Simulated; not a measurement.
**How many bands does the GW gap of GaS (layers cut from the bulk crystal) need?**

Wanted: a G0W0 gap for GaS (layers cut from the bulk crystal) that is converged in bands and cutoff, or an estimate of the limit.

Main program and level: unnamed code; G0W0 on PBEsol, plane waves, PAW; PAW set soft_1.

### Step 1. Set-up

The cell holds 8 atoms: 4 S and 4 Ga. Its edges and angles: a = 3.546 Å, b = 3.546 Å, c = 47.400 Å, α = 90.0°, β = 90.0°, γ = 120.0°. It derives from GaS. Regions: layer 1, 4 atoms (2 S and 2 Ga); layer 2, 4 atoms (2 S and 2 Ga). Vacuum lies along c.

The structure was relaxed with PBEsol-D3(BJ). The runs that relaxed it are not among those shown. The Coulomb interaction is cut off across the vacuum.

### Step 2. 173 empty bands, screening to 28 eV

G0W0 replaces the xc potential by the self-energy, built once from these orbitals. Only a window of levels is corrected, while the sums run over the empty bands that the input names. This step takes PAW set soft_1 files.

File input.yaml:

```yaml
crystal:
  lattice:
    - [3.5464086612, 0.0, 0.0]
    - [-1.7732043306, 3.0712799928, 0.0]
    - [0.0, 0.0, 47.4]
  atoms:
    - { symbol: S, position: [0.7619484638, 0.2380515363, 0.3722619839] }
    - { symbol: Ga, position: [0.0952817971, 0.9047182029, 0.3952999891] }
    - { symbol: Ga, position: [0.0952817971, 0.9047182029, 0.4463243284] }
    - { symbol: S, position: [0.4286151304, 0.5713848696, 0.4692752707] }
    - { symbol: S, position: [0.0952817971, 0.9047182029, 0.5307247293] }
    - { symbol: Ga, position: [0.4286151304, 0.5713848696, 0.5536756716] }
    - { symbol: Ga, position: [0.4286151304, 0.5713848696, 0.6047000109] }
    - { symbol: S, position: [0.7619484638, 0.2380515363, 0.6277380161] }
  periodic: [true, true, false]
kpoints:
  mp_grid: { grid: [6, 6, 1] }
hamiltonian:
  xc: pbesol
  pseudopotentials: { kind: paw, paw: { folder: soft_1 }, xc_functional: pbe }
scf:
  occupations: { method: fixed }
gw:
  n_empty_bands: 173
  ecut_chi: 28
  qp_bands: [v2, c2]
  qp_kpoints: band_edges
  screening: { model: contour_deformation }
```

On the command line:

```sh
$ dft run input.yaml --threads 4 --pin off --max-ram 17510MiB --backend cpu --events-out ev --progress --plain --runs-dir out
```

Numbers of over 12 decimals in the logs are rounded to 6 here.

Log:

```text
Engine: dft, aarch64-unknown-linux-gnu
Pseudopotentials: kind: paw
Pseudopotential: S, paw, valence charge 6, recommended cutoff 420 eV (normal), soft_1/S.paw
Pseudopotential: Ga, paw, valence charge 13, recommended cutoff 420 eV (normal), soft_1/Ga.paw
Functional definition: PBEsol
  exchange = pbesol_x
  correlation = pbesol_c
Crystal: 8 atoms, lattice volume = 516.281 Å³
Basis set: ecut = 420 eV, 9957 PW (Γ)
Bands: 46, of which v1, the nominal top of the filled ones, is band 38 counted from 1 (37 counted from 0)
Symmetry: 12 space group operations
Space group: P-3m1 (ITA 164), of the structure as read, at distance tolerance 8.0e-5 Å
k-points: 7 of 36
Non-local potential: S, projectors of the file, l = 0: 2, l = 1: 2, l = 2: 1
Non-local potential: Ga, projectors of the file, l = 0: 2, l = 1: 2, l = 2: 3, l = 3: 1
PAW form: soft (Blöchl's): semilocal exchange-correlation on the pseudo side does not see the compensation charge
PAW frozen core: S, regenerated for the run's functional, and the local potential with it (the file was generated under x = pbe(κ = 0.804, μ = 0.219515), c = pbe(β = 0.066725))
PAW frozen core: Ga, regenerated for the run's functional, and the local potential with it (the file was generated under x = pbe(κ = 0.804, μ = 0.219515), c = pbe(β = 0.066725))
PAW one-centre angular grid: S, 110 points (default); XC on 64 Gauss nodes
PAW one-centre angular grid: Ga, 590 points (default); XC on 64 Gauss nodes
Initial density: superposition of atomic densities (neutral atoms: chi_scale 0, normalization atom)
Initial wavefunctions: pseudopotential atomic-orbital guess
Functional: x = pbesol(κ = 0.804, μ = 0.123457), c = pbesol(β = 0.046)
SCF iter   1: F=—  HF=-18518.349595 eV  |F-HF|=—  |Δ(HF+E_count)|=         —  Δρ=2.41e-2  dr2=3.10e0  ethr=3.10e-3  ⟨swp⟩=7.0  Hψ=1500  notcnv=0  defer=37
preconditioner: auto → Resta (q_TF=auto, 1.982 Å⁻¹)  ε∞=2.1  [insulator: Δε(μ)=2.349 eV  Ē_g=13.809 eV  n_scr=28 (ndim 8)  ℏωp=14.2 eV  f_vac=0.667  ε∞_Penn≈2.1  vacuum switching on, ρ_ref=1.4e-2 e/Å³]
SCF iter   2: F=—  HF=-18517.620371 eV  |F-HF|=—  |Δ(HF+E_count)|=   7.29e-1  Δρ=1.30e-2  dr2=6.16e-1  ethr=3.10e-3  ⟨swp⟩=3.9  Hψ=779  notcnv=0  defer=40
SCF iter   3: F=—  HF=-18517.568158 eV  |F-HF|=—  |Δ(HF+E_count)|=   5.22e-2  Δρ=5.25e-3  dr2=1.40e-1  ethr=8.11e-4  ⟨swp⟩=4.0  Hψ=639  notcnv=0  defer=41
SCF iter   4: F=—  HF=-18517.550835 eV  |F-HF|=—  |Δ(HF+E_count)|=   1.73e-2  Δρ=1.49e-3  dr2=8.31e-3  ethr=1.84e-4  ⟨swp⟩=4.0  Hψ=752  notcnv=0  defer=41
SCF iter   5: F=—  HF=-18517.550414 eV  |F-HF|=—  |Δ(HF+E_count)|=   4.21e-4  Δρ=2.90e-4  dr2=1.27e-3  ethr=1.09e-5  ⟨swp⟩=3.1  Hψ=792  notcnv=0  defer=41
SCF iter   6: F=—  HF=-18517.550204 eV  |F-HF|=—  |Δ(HF+E_count)|=   2.11e-4  Δρ=1.59e-4  dr2=4.26e-4  ethr=1.67e-6  ⟨swp⟩=2.7  Hψ=669  notcnv=0  defer=41
SCF iter   7: F=—  HF=-18517.550228 eV  |F-HF|=—  |Δ(HF+E_count)|=   2.42e-5  Δρ=8.64e-5  dr2=7.65e-5  ethr=5.61e-7  ⟨swp⟩=3.4  Hψ=643  notcnv=0  defer=41
SCF iter   8: F=—  HF=-18517.550228 eV  |F-HF|=—  |Δ(HF+E_count)|=   3.11e-7  Δρ=2.98e-5  dr2=7.96e-6  ethr=1.01e-7  ⟨swp⟩=2.4  Hψ=590  notcnv=0  defer=39
SCF iter   9: F=—  HF=-18517.550232 eV  |F-HF|=—  |Δ(HF+E_count)|=   3.20e-6  Δρ=9.16e-6  dr2=5.70e-7  ethr=1.05e-8  ⟨swp⟩=3.1  Hψ=666  notcnv=0  defer=38
SCF iter  10: F=-18517.550231 eV  HF=-18517.550232 eV  |F-HF|=6.17e-8  |Δ(HF+E_count)|=   2.92e-8  Δρ=2.78e-6  dr2=3.47e-8  ethr=1.32e-10  ⟨swp⟩=20.7  Hψ=2080  notcnv=0
SCF 1 converged in 10 iterations: F = -18517.550231 eV  dr2 = 3.47e-8
  greatest PAW one-centre occupation: 0.995 electrons in one spin orbital (limit 2), on the Ga atom at site 6 (counted from 0), in its partial waves of l = 2
NSCF: frozen V_eff on 7 k-points
G₀W₀ screening: q 1/7
[... further progress lines ...]
SCF converged after 10 iterations
Free energy (F): -18517.550231 eV
Harris-Foulkes:  -18517.550232 eV  (|F-HF|=6.17e-8)
Internal energy: -18517.550231 eV  (E = F + TS)
E sigma→0 (E₀):  -18517.550231 eV
Fermi energy:    -5.885869 eV
--- Per-component energies (eV) ---
  E_band       = -1222.001363
  E_kinetic    = 870.819034
  E_local      = -348034.210900  (includes V_loc(G=0)·N_el)
  E_nonlocal   = -229.039960
  E_hartree    = 174195.982569
  E_xc         = -603.534496
  E_vxc        = -554.656716  (∫ρ·V_xc dr)
  E_paw        = -10177.333672  (= ΣΔE_a)
  E_vpaw       = -1666.846418  (= ΣTr[D̂ρ^β])
  E_aug_tail   = -0.000842  (compensation charges beyond the density's cutoff)
  E_ewald      = 165456.068321
  E_core_change = 3.699714  (= ΣΔE_core)
  E_smearing   = -0.000000  (= −TS)
  E_closure    = 0.000000  (closes the sum)
  Σ components = -18517.550231   (vs F -18517.550231, Δ=0.00e0)
--- Band table (eV; the first three rows and the last of 7) ---
  k-point 0: bands = [... 34 lower, -6.9237, -6.9237, -6.7449, -5.8859, -3.6635, -3.2700, -2.5572, -2.3942, ... 4 higher]
  k-point 1: bands = [... 34 lower, -7.3492, -7.2756, -6.4743, -5.9232, -2.7616, -2.6302, -1.9789, -1.9253, ... 4 higher]
  k-point 2: bands = [... 34 lower, -7.9718, -7.8750, -6.7159, -6.6094, -3.6406, -3.2900, -2.9291, -2.7307, ... 4 higher]
  k-point 6: bands = [... 34 lower, -8.2035, -8.1872, -7.5761, -7.5761, -3.2176, -2.9129, -2.9129, -2.5779, ... 4 higher]
  ° read free of the cell's end (the report's vacuum.weakly_bound_levels)
--- G₀W₀: contour deformation, 6 samples at zero and on the imaginary axis and 2 off it, 36 q-points, 173 empty bands' worth ---
  eigenvalues of the whole cell's RPA ε∞ on this k-mesh (on a slab, of 1 + 4πα/V) = 1.2607, 2.9940, 2.9940; static W/v taken at q = 0 is 0.468881
  gw.qp_kpoints: band_edges: 5 of 7 stored k-points solved, in 1 pass; an edge of the gap read off the rows below is read off those points alone
    valence top: of the k-points left out ik 5 came nearest to being solved in a further pass, in band 38 (counted from 1, as in the quasiparticle table): it holds the edge there only if its correction is more favourable than any solved in that band by at least 1.059 eV; those differ by 0.078 eV
    conduction bottom: of the k-points left out ik 5 came nearest to being solved in a further pass, in band 39 (counted from 1, as in the quasiparticle table): it holds the edge there only if its correction is more favourable than any solved in that band by at least 0.563 eV; those differ by 0.538 eV
    ik  band        ε_KS         Σx   Σc(E_QP)       V_xc       Z   E_QP_lin       E_QP  E_QP is
     0    37     -6.7449   -16.4638     2.0859   -14.0517  0.7686    -7.0728    -7.0710  root
     0    38     -5.8859   -16.9022     1.8744   -14.8955  0.7781    -6.0183    -6.0180  root
     0    39     -3.6635   -10.2440    -3.2205   -14.6883  0.7982    -2.4188    -2.4398  root
     0    40     -3.2700   -10.3365    -3.2512   -14.8875  0.7932    -1.9439    -1.9701  root
     1    37     -6.4743   -16.6567     2.0820   -14.3199  0.7724    -6.7301    -6.7292  root
     1    38     -5.9232   -17.2535     2.0083   -15.1135  0.7770    -6.0551    -6.0549  root
     1    39     -2.7616    -9.5856    -3.3818   -14.2626  0.7909    -1.4384    -1.4665  root
     1    40     -2.6302    -9.7153    -3.4101   -14.4639  0.7885    -1.2598    -1.2916  root
     2    37     -6.7159   -16.7463     2.0970   -14.4594  0.7719    -6.9063    -6.9058  root
     2    38     -6.6094   -17.0252     2.1383   -14.7048  0.7720    -6.7920    -6.7915  root
     2    39     -3.6406    -7.9643    -3.1903   -12.0663  0.7981    -2.7175    -2.7289  root
     2    40     -3.2900    -8.7541    -3.2068   -13.0390  0.7930    -2.1940    -2.2119  root
     3    37     -7.3956   -16.7467     2.3947   -14.0876  0.7604    -7.6613    -7.6600  root
     3    38     -7.0884   -16.8784     2.2531   -14.4154  0.7678    -7.2989    -7.2982  root
     3    39     -3.8288    -8.2248    -3.0695   -12.0514  0.7962    -3.0642    -3.0717  root
     3    40     -3.6840    -9.3300    -3.1345   -13.6991  0.7966    -2.4279    -2.4495  root
     4    37     -6.4431   -16.9566     2.0937   -14.6726  0.7737    -6.6340    -6.6334  root
     4    38     -6.3132   -17.2620     2.1236   -14.9860  0.7739    -6.4659    -6.4656  root
     4    39     -2.5589    -8.2407    -3.3436   -12.5933  0.7889    -1.5322    -1.5499  root
     4    40     -2.3587    -8.5549    -3.3732   -12.9910  0.7854    -1.2743    -1.2958  root
```

It took 88 s on 4 threads of Arm Neoverse V2, shared host; peak memory 1.6 GiB; 5.6 min of CPU time.

Numbers from this step:

| Property | Result |
| --- | --- |
| bands summed | 211 |
| plane waves in the screening matrix | 203 |
| q-points in the mesh | 36 |
| G0W0 gap on the mesh | 2.946 eV |
| k of the valence top | 0, 0, 0 |
| k of the conduction bottom | 0, -0.5, 0 |
| starting gap on the mesh | 2.057 eV |
| Z at the valence top | 0.7781 |
| Z at the conduction bottom | 0.7962 |
| least direct G0W0 gap on the computed points | 3.578 eV |

The gap on the mesh goes from 2.06 eV to 2.95 eV, a correction of +0.89 eV. Between the two edge states, bare exchange in place of the xc potential would open the gap by 5.83 eV, and correlation takes back 4.94 eV.

### Step 3. 414 empty bands, screening to 50 eV

Another rung: the empty bands reach about as high as the screening cutoff, so the two stay in balance.

input.yaml, as its differences from that of step 2:

```diff
@@ -22,5 +22,6 @@
   occupations: { method: fixed }
+  convergence: { dr2_threshold: 1.0e-10 }
 gw:
-  n_empty_bands: 173
-  ecut_chi: 28
+  n_empty_bands: 414
+  ecut_chi: 50.0
   qp_bands: [v2, c2]
```

Log:

```text
[...]
Crystal: 8 atoms, lattice volume = 516.281 Å³
Basis set: ecut = 420 eV, 9957 PW (Γ)
Bands: 46, of which v1, the nominal top of the filled ones, is band 38 counted from 1 (37 counted from 0)
[... 1 set-up line as in the run before ...]
[...]
k-points: 7 of 36
[...]
SCF iter   1: F=—  HF=-18518.349595 eV  |F-HF|=—  |Δ(HF+E_count)|=         —  Δρ=2.41e-2  dr2=3.10e0  ethr=3.10e-3  ⟨swp⟩=7.0  Hψ=1500  notcnv=0  defer=37
[...]
SCF iter  14: F=-18517.550232 eV  HF=-18517.550232 eV  |F-HF|=4.22e-10  |Δ(HF+E_count)|=  6.55e-11  Δρ=7.52e-8  dr2=5.99e-11  ethr=1.00e-12  ⟨swp⟩=3.7  Hψ=893  notcnv=0
SCF 1 converged in 14 iterations: F = -18517.550232 eV  dr2 = 5.99e-11
[...]
NSCF: frozen V_eff on 7 k-points
G₀W₀ screening: q 1/7
[... further progress lines ...]
SCF converged after 14 iterations
Free energy (F): -18517.550232 eV
[...]
Internal energy: -18517.550232 eV  (E = F + TS)
E sigma→0 (E₀):  -18517.550232 eV
Fermi energy:    -5.885764 eV
[...]
--- Band table (eV; the first three rows and the last of 7) ---
  k-point 0: bands = [... 34 lower, -6.9235, -6.9235, -6.7448, -5.8858, -3.6634, -3.2698, -2.5571, -2.3940, ... 4 higher]
  k-point 1: bands = [... 34 lower, -7.3491, -7.2755, -6.4742, -5.9231, -2.7615, -2.6300, -1.9788, -1.9252, ... 4 higher]
  k-point 2: bands = [... 34 lower, -7.9717, -7.8748, -6.7158, -6.6093, -3.6405, -3.2899, -2.9290, -2.7306, ... 4 higher]
  k-point 6: bands = [... 34 lower, -8.2034, -8.1872, -7.5760, -7.5760, -3.2175, -2.9128, -2.9128, -2.5778, ... 4 higher]
  ° read free of the cell's end (the report's vacuum.weakly_bound_levels)
[...]
0    37     -6.7448   -16.4638     1.8670   -14.0517  0.7621    -7.2951    -7.2899  root
     0    38     -5.8858   -16.9022     1.6177   -14.8955  0.7701    -6.2766    -6.2747  root
     0    39     -3.6634   -10.2440    -3.4546   -14.6883  0.7909    -2.6610    -2.6737  root
     0    40     -3.2698   -10.3365    -3.5122   -14.8875  0.7857    -2.2156    -2.2310  root
     1    37     -6.4742   -16.6567     1.8311   -14.3199  0.7656    -6.9838    -6.9799  root
     1    38     -5.9231   -17.2535     1.7335   -15.1135  0.7690    -6.3318    -6.3296  root
     1    39     -2.7615    -9.5856    -3.6551   -14.2625  0.7844    -1.7233    -1.7396  root
     1    40     -2.6300    -9.7152    -3.6917   -14.4639  0.7817    -1.5548    -1.5732  root
[...]
4    37     -6.4430   -16.9566     1.8195   -14.6726  0.7665    -6.9107    -6.9075  root
     4    38     -6.3131   -17.2620     1.8436   -14.9860  0.7663    -6.7481    -6.7455  root
     4    39     -2.5588    -8.2408    -3.5748   -12.5933  0.7843    -1.7712    -1.7811  root
     4    40     -2.3586    -8.5548    -3.6136   -12.9909  0.7804    -1.5243    -1.5362  root
```

Elapsed: 4.2 min, on 4 threads; peak memory 3.5 GiB.

Numbers from this step:

| Property | Result |
| --- | --- |
| bands summed | 452 |
| plane waves in the screening matrix | 391 |
| q-points in the mesh | 36 |
| G0W0 gap on the mesh | 3.030 eV |
| k of the valence top | 0, 0, 0 |
| k of the conduction bottom | 0, -0.5, 0 |
| starting gap on the mesh | 2.057 eV |
| Z at the valence top | 0.7701 |
| Z at the conduction bottom | 0.7922 |
| least direct G0W0 gap on the computed points | 3.601 eV |

Against the run with 6×6×1 mesh, 173 empty bands, screening to 28 eV, PAW set soft_1 files, the gap moves by +0.08 eV.

### Step 4. Convergence and cost

Times are wall times on 4 threads of Arm Neoverse V2, shared host, good to a factor of about two.

| mesh | files | frequency | bands summed | cutoff (eV) | start (eV) | G0W0 (eV) | time | host memory (GiB) |
| --- | --- | --- | --- | --- | --- | --- | --- | --- |
| 6×6×1 | PAW set soft_1 | contour deformation | 211 | 28 | 2.057 | 2.946 | 88 s | 1.6 |
| 6×6×1 | PAW set soft_1 | contour deformation | 452 | 50 | 2.057 | 3.030 | 4.2 min | 3.5 |

The parts of the quasiparticle energy at the two band edges (eV; QP = start + Σx + Σc − Vxc):

| run | edge | start | Σx | Σc | Vxc | Z | QP |
| --- | --- | --- | --- | --- | --- | --- | --- |
| 211 bands | valence top | -5.89 | -16.90 | 1.87 | -14.90 | 0.78 | -6.02 |
| 211 bands | conduction bottom | -3.83 | -8.22 | -3.07 | -12.05 | 0.80 | -3.07 |
| 452 bands | valence top | -5.89 | -16.90 | 1.62 | -14.90 | 0.77 | -6.27 |
| 452 bands | conduction bottom | -3.83 | -8.22 | -3.24 | -12.05 | 0.79 | -3.24 |

### Step 5. Results

```json
{
  "211 bands, 28 eV": "2.946 eV",
  "452 bands, 50 eV": "3.030 eV",
  "estimated limit in bands and cutoff": "3.10 eV",
  "mesh and start": "6×6×1, PBEsol"
}
```

In words: A line in one over the bands through the two rungs gives 3.10 eV, +0.07 eV from the top rung; with two points alone it is an unchecked estimate. The rungs stand 0.16 eV (211 bands) and 0.07 eV (452 bands) from it. From 211 to 452 bands the gap moves by +0.08 eV while the time grows 2.9-fold. Σc changes by −0.26 eV at the valence top and −0.17 eV at the conduction bottom, so the levels themselves move more than the gap between them. The mesh in the plane is coarse for a sheet; gap and any exciton binding can still move on denser ones. The many-body steps are scalar-relativistic: spin-orbit coupling is not in them.

[Paths, hosts, dates, memory and timing lines, banners, echoed tables and standing remarks are left out of the program output.]

[Logs are printed without paths, hosts, clocks, repeated set-up lines and the standing remarks that a program may print on its own settings, such as how far it seeks lower states.]

[Runs of the session that timed out or met a known fault of the program may be left out.]

[Cells called generated may have been cut or substituted from an entry of the Crystallography Open Database or the Materials Project.]

[Hosts, paths, dates, database ids (printed as entryN), source tags and the programs' standing remarks are cut or masked in the printed files.]
